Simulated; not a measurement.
# Ge (Fd-3m, 2 atoms in the cell): optical mode 1, doublet against strain, fitted and tested on a withheld row

System: Ge (Fd-3m, 2 atoms in the cell), 2 Ge in the cell. From the study “Ge (Fd-3m, 2 atoms in the cell) under uniaxial strain along [001]”.

Method: DFT PBEsol, scalar-relativistic, plane waves, PAW; PAW set soft_1. Settings shared by all rows: cutoff 420 eV, Gaussian occupations. At strain (%) -4, 2, 3 and 4 the gap on the mesh is under 0.05 eV, where mesh and smearing no longer suit, so these members are left out. These are harmonic frequencies at zero temperature: anharmonic shifts, linewidths and thermal expansion are left out. The PAW files were made for PBE; the program adapts parts of them to the functional of the run, but their partial waves stay those of PBE, an approximation that was not tested in this session. Only the zone centre was solved, so an instability at another wavevector cannot show here. The k mesh is shifted off Γ, so the gap on the mesh misses a band edge that lies there.

Optical modes are counted from below at rest and tracked from member to member by their patterns, and modes that stay within 0.3 cm⁻¹ of each other stand once; labels, where given, are those at rest; members with a gap under 0.05 eV are left out; the edges not held and the atoms are relaxed in each cell; all runs use 12×12×12 k points and Gaussian smearing of 0.015 eV.

Results; the value marked ? is withheld:

| strain (%) | optical mode 1, doublet (cm⁻¹) |
| --- | --- |
| -3 | 292.90 |
| -2 | 291.67 |
| -1 | 290.24 |
| 0 | ? |
| 1 | 286.86 |

Q: What optical mode 1, doublet should the row at strain = 0 % hold? Fit a suitable law to the other rows.

**Law.** A mode that keeps its pattern shifts smoothly with strain, linearly at first; a parabola holds the slope and its change. In symbols, ω = c0 + c1 x + c2 x², x in %, with optical mode 1, doublet in cm⁻¹.

**Fit.** Least squares on 4 rows gives c0 = 288.643, c1 = -1.6925 and c2 = -0.090909.

| strain (%) | computed | fit | computed − fit |
| --- | --- | --- | --- |
| -3 | 292.90 | 292.902 | -0.002 |
| -2 | 291.67 | 291.664 | 0.006 |
| -1 | 290.24 | 290.245 | -0.005 |
| 1 | 286.86 | 286.860 | 0.000 |

At zero strain the mode shifts by -1.69 cm⁻¹, or -0.586 %, for each percent of strain.

**Prediction.** At strain = 0 % the law predicts 288.643 cm⁻¹. The computed value is 288.65 cm⁻¹, within one unit of its last digit of the prediction. The row lies between fitted rows, so this is an interpolation.

Wall times in the study that this comes from, which may hold more runs than are used here (PBEsol, Ge, 2 atoms, cutoff 420 eV), all on 4 threads of Arm Neoverse V2, shared host:

| run | k-mesh | runs | wall time |
| --- | --- | --- | --- |
| cell relaxation | 14×14×14 | 1 | 4.3 s |
| cell relaxation | 12×12×12 | 5 | 5.4 to 18 s each |
| DFPT phonons | 12×12×12 | 5 | 16 to 49 s each |

[Hosts, paths, dates, database ids (printed as entryN), source tags and the programs' standing remarks are cut or masked in the printed files.]
